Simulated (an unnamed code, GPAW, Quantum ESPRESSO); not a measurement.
# SrBi2O6: valence-band photoemission, part 6 of 9

Aim: the valence spectrum of SrBi2O6 from He I to hard X-rays, and which orbitals make each feature.

unnamed code, Quantum ESPRESSO 7.5 and GPAW 26.7.0; DFT, PBE, plane-wave PAW, default files, scalar-relativistic (the session's first sound run).

So far. Step 4 (With PBEsol): At this level the gap is 1.46 eV on the path. Step 5 (The same cell in Quantum ESPRESSO): At this level the gap is 1.44 eV on the k-mesh of the self-consistent run, which can miss the band edges.

## (7) Projected DOS and spectra

Level of this step: DFT, PBE, plane waves, ultrasoft GBRV pseudopotentials, scalar-relativistic (Quantum ESPRESSO).

projwfc.x splits the states by atom and shell, which the spectra need, since each shell has its own cross section.

Contents of projwfc.in:

```
&projwfc
  prefix = 'pes'
  outdir = './tmp'
  filpdos = 'pes'
  ngauss = 0
  degauss = 0.00735
  DeltaE = 0.05
  Emin = -23.04
  Emax = 18.96
/
```

Run with:

```sh
$ OMP_NUM_THREADS=1 mpirun -n 4 projwfc.x -nk 4 -in projwfc.in > projwfc.out
```

Log:

```text
[banner, memory and clock lines left out]
Program PROJWFC v.7.5 starts

          URL

     ./tmp/pes.save/

     IMPORTANT: XC functional enforced from input :
     Exchange-correlation= PBE
                           (   1   4   3   4   0   0   0)
     Any further DFT definition will be discarded
     Please, verify this is what you really want

     G-vector sticks info

     Check: negative core charge=   -0.000009

     negative rho (up, down):  1.608E-01 0.000E+00

     Gaussian broadening (read from input): ngauss,degauss=   0    0.007350

     Calling projwave ....

  Problem Sizes
  natomwfc =           55
  nbnd     =           60
  nkstot   =           44
  npwx     =         4137
  nkb      =          132

     Atomic states used for projection
     (read from pseudopotential files):

     state #   1: atom   1 (Bi ), wfc  1 (l=2 m= 1)
     state #   2: atom   1 (Bi ), wfc  1 (l=2 m= 2)
     state #   3: atom   1 (Bi ), wfc  1 (l=2 m= 3)
     state #   4: atom   1 (Bi ), wfc  1 (l=2 m= 4)
     state #   5: atom   1 (Bi ), wfc  1 (l=2 m= 5)
     state #   6: atom   1 (Bi ), wfc  2 (l=0 m= 1)
     state #   7: atom   1 (Bi ), wfc  3 (l=1 m= 1)
     state #   8: atom   1 (Bi ), wfc  3 (l=1 m= 2)
     state #   9: atom   1 (Bi ), wfc  3 (l=1 m= 3)
     state #  10: atom   2 (Bi ), wfc  1 (l=2 m= 1)
     state #  11: atom   2 (Bi ), wfc  1 (l=2 m= 2)
     state #  12: atom   2 (Bi ), wfc  1 (l=2 m= 3)
     state #  13: atom   2 (Bi ), wfc  1 (l=2 m= 4)
     state #  14: atom   2 (Bi ), wfc  1 (l=2 m= 5)
     state #  15: atom   2 (Bi ), wfc  2 (l=0 m= 1)
     state #  16: atom   2 (Bi ), wfc  3 (l=1 m= 1)
     state #  17: atom   2 (Bi ), wfc  3 (l=1 m= 2)
     state #  18: atom   2 (Bi ), wfc  3 (l=1 m= 3)
     state #  19: atom   3 (Sr ), wfc  1 (l=0 m= 1)
     state #  20: atom   3 (Sr ), wfc  2 (l=1 m= 1)
     state #  21: atom   3 (Sr ), wfc  2 (l=1 m= 2)
     state #  22: atom   3 (Sr ), wfc  2 (l=1 m= 3)
     state #  23: atom   3 (Sr ), wfc  3 (l=2 m= 1)
     state #  24: atom   3 (Sr ), wfc  3 (l=2 m= 2)
     state #  25: atom   3 (Sr ), wfc  3 (l=2 m= 3)
     state #  26: atom   3 (Sr ), wfc  3 (l=2 m= 4)
     state #  27: atom   3 (Sr ), wfc  3 (l=2 m= 5)
     state #  28: atom   3 (Sr ), wfc  4 (l=0 m= 1)
     state #  29: atom   3 (Sr ), wfc  5 (l=1 m= 1)
     state #  30: atom   3 (Sr ), wfc  5 (l=1 m= 2)
     state #  31: atom   3 (Sr ), wfc  5 (l=1 m= 3)
     state #  32: atom   4 (O  ), wfc  1 (l=0 m= 1)
     state #  33: atom   4 (O  ), wfc  2 (l=1 m= 1)
     state #  34: atom   4 (O  ), wfc  2 (l=1 m= 2)
     state #  35: atom   4 (O  ), wfc  2 (l=1 m= 3)
     state #  36: atom   5 (O  ), wfc  1 (l=0 m= 1)
     state #  37: atom   5 (O  ), wfc  2 (l=1 m= 1)
     state #  38: atom   5 (O  ), wfc  2 (l=1 m= 2)
     state #  39: atom   5 (O  ), wfc  2 (l=1 m= 3)
     state #  40: atom   6 (O  ), wfc  1 (l=0 m= 1)
     state #  41: atom   6 (O  ), wfc  2 (l=1 m= 1)
     state #  42: atom   6 (O  ), wfc  2 (l=1 m= 2)
     state #  43: atom   6 (O  ), wfc  2 (l=1 m= 3)
     state #  44: atom   7 (O  ), wfc  1 (l=0 m= 1)
     state #  45: atom   7 (O  ), wfc  2 (l=1 m= 1)
     state #  46: atom   7 (O  ), wfc  2 (l=1 m= 2)
     state #  47: atom   7 (O  ), wfc  2 (l=1 m= 3)
     state #  48: atom   8 (O  ), wfc  1 (l=0 m= 1)
     state #  49: atom   8 (O  ), wfc  2 (l=1 m= 1)
     state #  50: atom   8 (O  ), wfc  2 (l=1 m= 2)
     state #  51: atom   8 (O  ), wfc  2 (l=1 m= 3)
     state #  52: atom   9 (O  ), wfc  1 (l=0 m= 1)
     state #  53: atom   9 (O  ), wfc  2 (l=1 m= 1)
     state #  54: atom   9 (O  ), wfc  2 (l=1 m= 2)
     state #  55: atom   9 (O  ), wfc  2 (l=1 m= 3)

 k =   0.0000000000  0.0000000000  0.0000000000
==== e(   1) =   -25.16809 eV ====
     psi = 0.991*[#  19]
    |psi|^2 = 1.000
==== e(   2) =   -15.44468 eV ====
     psi = 0.174*[#   2]+0.174*[#   3]+0.174*[#  11]+0.174*[#  12]+0.053*[#   4]
          +0.053*[#   5]+0.053*[#  13]+0.053*[#  14]+0.013*[#  32]+0.013*[#  36]
          +0.013*[#  40]+0.013*[#  44]+0.013*[#  48]+0.013*[#  52]
    |psi|^2 = 1.000
==== e(   3) =   -15.44468 eV ====
     psi = 0.174*[#   2]+0.174*[#   3]+0.174*[#  11]+0.174*[#  12]+0.053*[#   4]
          +0.053*[#   5]+0.053*[#  13]+0.053*[#  14]+0.013*[#  32]+0.013*[#  36]
          +0.013*[#  40]+0.013*[#  44]+0.013*[#  48]+0.013*[#  52]
    |psi|^2 = 1.000
==== e(   4) =   -15.24321 eV ====
     psi = 0.176*[#   4]+0.176*[#   5]+0.176*[#  13]+0.176*[#  14]+0.060*[#   2]
          +0.060*[#   3]+0.060*[#  11]+0.060*[#  12]+0.006*[#  32]+0.006*[#  36]
          +0.006*[#  40]+0.006*[#  44]+0.006*[#  48]+0.006*[#  52]+0.002*[#   8]
          +0.002*[#   9]+0.002*[#  17]+0.002*[#  18]+0.001*[#  39]+0.001*[#  55]
          +0.001*[#  34]+0.001*[#  42]+0.001*[#  46]+0.001*[#  50]
    |psi|^2 = 1.000
==== e(   5) =   -15.24321 eV ====
     psi = 0.176*[#   4]+0.176*[#   5]+0.176*[#  13]+0.176*[#  14]+0.060*[#   2]
          +0.060*[#   3]+0.060*[#  11]+0.060*[#  12]+0.006*[#  32]+0.006*[#  36]
          +0.006*[#  40]+0.006*[#  44]+0.006*[#  48]+0.006*[#  52]+0.002*[#   8]
          +0.002*[#   9]+0.002*[#  17]+0.002*[#  18]+0.001*[#  39]+0.001*[#  55]
          +0.001*[#  34]+0.001*[#  42]+0.001*[#  46]+0.001*[#  50]
    |psi|^2 = 1.000
==== e(   6) =   -14.96077 eV ====
     psi = 0.494*[#   1]+0.494*[#  10]+0.001*[#   6]+0.001*[#  15]+0.001*[#  23]

    |psi|^2 = 1.000
==== e(   7) =   -14.88059 eV ====
     psi = 0.185*[#   2]+0.185*[#   3]+0.185*[#  11]+0.185*[#  12]+0.064*[#   4]
          +0.064*[#   5]+0.064*[#  13]+0.064*[#  14]
    |psi|^2 = 1.000
==== e(   8) =   -14.88059 eV ====
     psi = 0.185*[#   2]+0.185*[#   3]+0.185*[#  11]+0.185*[#  12]+0.064*[#   4]
          +0.064*[#   5]+0.064*[#  13]+0.064*[#  14]
    |psi|^2 = 1.000
==== e(   9) =   -14.85097 eV ====
     psi = 0.190*[#   4]+0.190*[#   5]+0.190*[#  13]+0.190*[#  14]+0.059*[#   2]
          +0.059*[#   3]+0.059*[#  11]+0.059*[#  12]
    |psi|^2 = 1.000
==== e(  10) =   -14.85097 eV ====
     psi = 0.190*[#   4]+0.190*[#   5]+0.190*[#  13]+0.190*[#  14]+0.059*[#   2]
          +0.059*[#   3]+0.059*[#  11]+0.059*[#  12]
    |psi|^2 = 1.000
==== e(  11) =   -14.78150 eV ====
     psi = 0.499*[#   1]+0.499*[#  10]
    |psi|^2 = 1.000
==== e(  12) =   -11.82168 eV ====
     psi = 0.155*[#  28]+0.110*[#   6]+0.110*[#  15]+0.097*[#  32]+0.097*[#  36]
          +0.097*[#  40]+0.097*[#  44]+0.097*[#  48]+0.097*[#  52]+0.004*[#  33]
          +0.004*[#  37]+0.004*[#  41]+0.004*[#  45]+0.004*[#  49]+0.004*[#  53]
          +0.004*[#   1]+0.004*[#  10]+0.002*[#  38]+0.002*[#  54]+0.001*[#  19]
          +0.001*[#  35]+0.001*[#  43]+0.001*[#  47]+0.001*[#  51]
    |psi|^2 = 0.999
==== e(  13) =   -10.05003 eV ====
[...]
+0.004*[#  24]+0.004*[#  25]
[...]
+0.004*[#  24]+0.004*[#  25]
[...]
+0.006*[#  52]
[...]
+0.012*[#  47]+0.012*[#  51]
[...]
+0.001*[#  42]+0.001*[#  46]+0.001*[#  50]
[...]
+0.002*[#  35]+0.002*[#  43]+0.002*[#  47]+0.002*[#  51]
[...]
+0.002*[#  35]+0.002*[#  43]+0.002*[#  47]+0.002*[#  51]
[...]
+0.002*[#  45]+0.002*[#  49]+0.002*[#  53]
[...]
+0.002*[#  18]
[...]
+0.002*[#  18]
[...]
psi = 0.009*[#  28]+0.001*[#   6]+0.001*[#  15]
[...]
k =   0.0000000000  0.0000000000  0.1296956929
[...]
psi = 0.989*[#  19]+0.002*[#  29]
[...]
+0.013*[#  40]+0.013*[#  44]+0.013*[#  48]+0.013*[#  52]
[...]
+0.013*[#  40]+0.013*[#  44]+0.013*[#  48]+0.013*[#  52]
[...]
+0.001*[#  34]+0.001*[#  42]+0.001*[#  46]+0.001*[#  50]
[...]
+0.001*[#  34]+0.001*[#  42]+0.001*[#  46]+0.001*[#  50]
[...]
psi = 0.494*[#   1]+0.494*[#  10]+0.001*[#   6]+0.001*[#  15]
[...]
+0.064*[#   5]+0.064*[#  13]+0.064*[#  14]
[...]
+0.064*[#   5]+0.064*[#  13]+0.064*[#  14]
[...]
+0.059*[#   3]+0.059*[#  11]+0.059*[#  12]
[...]
+0.059*[#   3]+0.059*[#  11]+0.059*[#  12]
[...]
psi = 0.499*[#   1]+0.499*[#  10]
[...]
+0.001*[#  51]
[...]
+0.010*[#  28]+0.002*[#  23]
[...]
+0.003*[#   2]+0.003*[#   3]+0.003*[#  11]+0.003*[#  12]
[...]
+0.003*[#   2]+0.003*[#   3]+0.003*[#  11]+0.003*[#  12]
[...]
+0.002*[#  51]+0.001*[#  28]
[...]
+0.015*[#  47]+0.015*[#  51]
[...]
+0.007*[#  50]+0.004*[#  23]+0.003*[#  19]
[...]
+0.004*[#  50]+0.002*[#   6]+0.002*[#  15]
[...]
+0.002*[#  50]+0.001*[#  30]+0.001*[#  31]
[...]
+0.002*[#  50]+0.001*[#  30]+0.001*[#  31]
[...]
+0.001*[#  27]
[...]
+0.001*[#  27]
[...]
+0.001*[#  20]
[...]
+0.003*[#  18]
[...]
+0.003*[#  18]
[...]
psi = 0.006*[#  29]+0.002*[#  28]+0.002*[#   7]+0.002*[#  16]
[...]
k =   0.0000000000  0.0000000000  0.2593913858
[...]
psi = 0.986*[#  19]+0.003*[#  29]+0.001*[#  23]
[...]
+0.064*[#   5]+0.064*[#  13]+0.064*[#  14]
[...]
+0.064*[#   5]+0.064*[#  13]+0.064*[#  14]
[...]
psi = 0.499*[#   1]+0.499*[#  10]
[...]
psi = 0.003*[#   7]+0.003*[#  16]+0.001*[#  28]
[...]
k =   0.0000000000  0.0000000000  0.3890870787
[...]
psi = 0.499*[#   1]+0.499*[#  10]
[...]
+0.002*[#  30]+0.002*[#  31]
[...]
+0.001*[#   9]+0.001*[#  17]+0.001*[#  18]
[...]
+0.001*[#   9]+0.001*[#  17]+0.001*[#  18]
[...]
+0.002*[#  47]+0.002*[#  51]
[...]
psi = 0.003*[#   7]+0.003*[#  16]+0.003*[#  23]
[...]
+0.001*[#  46]+0.001*[#  50]
[...]
+0.001*[#  46]+0.001*[#  50]
[...]
+0.002*[#  53]
[...]
k =   0.0000000000  0.0000000000 -0.5187827715
[...]
psi = 0.984*[#  19]+0.004*[#  23]+0.002*[#   7]+0.002*[#  16]
[...]
+0.013*[#  40]+0.013*[#  44]+0.013*[#  48]+0.013*
[... cut ...]
.023*[#  49]+0.023*[#  53]+0.003*[#  24]+0.003*[#  25]
[...]
+0.001*[#  25]+0.001*[#  26]+0.001*[#  27]
[...]
+0.004*[#  24]+0.004*[#  25]+0.003*[#  29]+0.001*[#  28]
[...]
+0.002*[#  28]
[...]
+0.003*[#  39]+0.003*[#  55]+0.001*[#  30]+0.001*[#  31]
[...]
+0.002*[#  55]
[...]
+0.002*[#  31]
[...]
+0.002*[#  52]
[...]
+0.003*[#  15]
[...]
+0.001*[#  44]+0.001*[#  48]+0.001*[#  52]
[...]
+0.003*[#  40]+0.003*[#  44]+0.003*[#  48]+0.003*[#  52]
[...]
+0.001*[#  48]+0.001*[#  52]
[...]
+0.001*[#  35]+0.001*[#  43]+0.001*[#  47]+0.001*[#  51]
[...]
+0.001*[#  55]+0.001*[#  23]
[...]
+0.001*[#  55]
[...]
+0.001*[#  38]+0.001*[#  54]
[...]
+0.002*[#  18]+0.001*[#   6]+0.001*[#  15]
[...]
+0.001*[#  47]+0.001*[#  51]
[...]
+0.001*[#  18]+0.001*[#  24]+0.001*[#  25]+0.001*[#  29]
[...]
k =  -0.3333333333 -0.5773502692  0.1296956929
[...]
psi = 0.985*[#  19]+0.002*[#  29]+0.001*[#  23]
[...]
+0.002*[#  53]
[...]
+0.115*[#   3]+0.115*[#  11]+0.115*[#  12]
[...]
psi = 0.154*[#   1]+0.154*[#  10]+0.094*[#   2]+0.094*[#   3]+0.094*[#  11]
[...]
|psi|^2 = 1.000
==== e(   8) =   -14.94103 eV ====
     psi = 0.208*[#   2]+0.208*[#   3]+0.208*[#  11]+0.208*[#  12]+0.038*[#   4]
[...]
+0.002*[#  34]+0.002*[#  42]+0.002*[#  46]+0.002*[#  50]
    |psi|^2 = 1.000
==== e(   9) =   -14.80371 eV ====
     psi = 0.331*[#   1]+0.331*[#  10]+0.064*[#   4]+0.064*[#   5]+0.064*[#  13]
[...]
|psi|^2 = 1.000
==== e(  10) =   -14.80371 eV ====
     psi = 0.331*[#   1]+0.331*[#  10]+0.064*[#   4]+0.064*[#   5]+0.064*[#  13]
[...]
|psi|^2 = 1.000
==== e(  11) =   -14.75375 eV ====
     psi = 0.211*[#   4]+0.211*[#   5]+0.211*[#  13]+0.211*[#  14]+0.039*[#   2]
          +0.039*[#   3]+0.039*[#  11]+0.039*[#  12]
    |psi|^2 = 1.000
==== e(  12) =   -10.97531 eV ====
     psi = 0.102*[#  32]+0.102*[#  36]+0.102*[#  40]+0.102*[#  44]+0.102*[#  48]
[...]
+0.002*[#  37]+0.002*[#  41]+0.002*[#  45]+0.002*[#  49]+0.002*[#  53]
          +0.001*[#   7]+0.001*[#  16]+0.001*[#  39]+0.001*[#  55]
    |psi|^2 = 0.999
==== e(  13) =   -10.97531 eV ====
     psi = 0.102*[#  32]+0.102*[#  36]+0.102*[#  40]+0.102*[#  44]+0.102*[#  48]
          +0.102*[#  52]+0.056*[#   6]+0.056*[#  15]+0.052*[#  30]+0.052*[#  31]
          +0.020*[#   8]+0.020*[#   9]+0.020*[#  17]+0.020*[#  18]+0.012*[#  21]
          +0.012*[#  22]+0.005*[#  24]+0.005*[#  25]+0.005*[#  26]+0.005*[#  27]
          +0.004*[#   4]+0.004*[#   5]+0.004*[#  13]+0.004*[#  14]+0.002*[#  33]
          +0.002*[#  37]+0.002*[#  41]+0.002*[#  45]+0.002*[#  49]+0.002*[#  53]
          +0.001*[#   7]+0.001*[#  16]+0.001*[#  39]+0.001*[#  55]
    |psi|^2 = 0.999
==== e(  14) =   -10.09649 eV ====
     psi = 0.125*[#  32]+0.125*[#  36]+0.125*[#  40]+0.125*[#  44]+0.125*[#  48]
          +0.125*[#  52]+0.041*[#   8]+0.041*[#   9]+0.041*[#  17]+0.041*[#  18]
          +0.036*[#  20]+0.022*[#  28]+0.009*[#  29]+0.004*[#  23]+0.002*[#   4]
          +0.002*[#   5]+0.002*[#  13]+0.002*[#  14]
    |psi|^2 = 0.998
==== e(  15) =    -9.19888 eV ====
     psi = 0.132*[#  32]+0.132*[#  36]+0.
```

Numbers from this step:

- gap from the DOS mesh: 1.435 eV
- share of occupied states in no projected shell: 0.0035 of the occupied states in the window

(Continued in part 7 of 9.)

[Logs are printed without paths, hosts, clocks, repeated set-up lines and the standing remarks that a program may print on its own settings, such as how far it seeks lower states.]

[Hosts, paths, dates, database ids (printed as entryN), source tags and the programs' standing remarks are cut or masked in the printed files.]

[Maps of the electrostatic potential energy from the unnamed code leave out the sawtooth potential of an applied field or a dipole correction, so their vacuum need not be flat; work functions include it.]

[Peak lists hold at most the 14 tallest peaks of each spectrum; further lines can be left out.]
